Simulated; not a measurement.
In doubt: the elements are of a kind flagged for part-filled d or f shells, though by formal charges that shell is empty here, so the flag may not apply.

Consider CeO2 (Fm-3m).

The structure is cubic, space group Fm-3m (No. 225). The conventional cell has a = 5.407 Å, b = 5.407 Å, c = 5.407 Å, α = 90.00°, β = 90.00°, γ = 90.00°. Nearest to Ce lie 8 O at 2.34 Å. Nearest to O lie 4 Ce at 2.34 Å. Farther neighbours and most contacts between anions are not listed.

```
Ce O
1.0
     0.00000    2.70365    2.70365
     2.70365    0.00000    2.70365
     2.70365    2.70365    0.00000
Ce O
1 2
Direct
  0.00000 0.00000 0.00000
  0.25000 0.25000 0.25000
  0.75000 0.75000 0.75000
```

The cell and positions come from the Crystallography Open Database and are kept as given unless a step says otherwise. Spin-orbit coupling is left out unless a run names it.

Gaps computed with an electronic-structure code without a self-energy: LDA 1.91 eV, PBE 1.96 eV, PBE0 4.36 eV and DDH-PBE0 3.12 eV. The mean ε∞ by PBE perturbation theory is 7.79.

What gap should G0W0 on PBE give (6×6×6 mesh, 253 empty bands, screening to 200 eV, PAW set soft_1 files)?

About 3.89 eV: on its mesh the run moves the gap from 2.08 eV by +1.81 eV. A band edge moves to another state on the way. Among the scalar-relativistic levels given, PBE0 is nearest (+0.47 eV). One-shot corrections scale roughly with one over ε∞, here 0.13. Bands and cutoff are finite, so the gap is not at the basis limit. The miss can reach some tenths of an eV and take either sign; the mesh is an error of its own. Empty 4f levels lie among the conduction bands. Their place in the start is unsure; it enters the screening, and the edge itself where they lie low. The runs have no spin polarisation. For a closed low-spin shell that is the natural state; where a d or f shell is open it is a constraint, and the gap is then not the crystal's own. The compound holds f electrons or empty f levels, where one-shot G0W0 is unsure. The many-body steps are scalar-relativistic: spin-orbit coupling is not in them. The program marks a band-edge row as in doubt, so the gap is less sure than its digits.

Wall times in the study that this comes from, which may hold more runs than are used here (CeO2, 3 atoms, cutoff 420 eV), all on 1 × NVIDIA H100 80GB HBM3 (shared by up to 6 runs) with 3 threads of AMD EPYC 7R13 (Zen 3), shared host:

| run | level | k-mesh | empty bands | screening cutoff | frequencies | wall time |
| --- | --- | --- | --- | --- | --- | --- |
| SCF and bands | PBE | 8×8×8 | – | – | – | 4.9 s |
| G0W0 | PBE | 6×6×6 | 253 | 200 eV | contour deformation | 18 s |
| dielectric response | PBE | 6×6×6 | – | – | – | 23 s |
| SCF and bands | PBE0 | 6×6×6 | – | – | – | 23 s |
| SCF and bands | LDA | 8×8×8 | – | – | – | 8.2 s |
| SCF and bands | dielectric-dependent PBE0 | 6×6×6 | – | – | – | 36 s |

[Paths, hosts, dates, memory and timing lines, banners, echoed tables and standing remarks are left out of the program output.]

[Logs are printed without paths, hosts, clocks, repeated set-up lines and the standing remarks that a program may print on its own settings, such as how far it seeks lower states.]

[Runs of the session that timed out or met a known fault of the program may be left out.]

[Cells called generated may have been cut or substituted from an entry of the Crystallography Open Database or the Materials Project.]

[Hosts, paths, dates, database ids (printed as entryN), source tags and the programs' standing remarks are cut or masked in the printed files.]
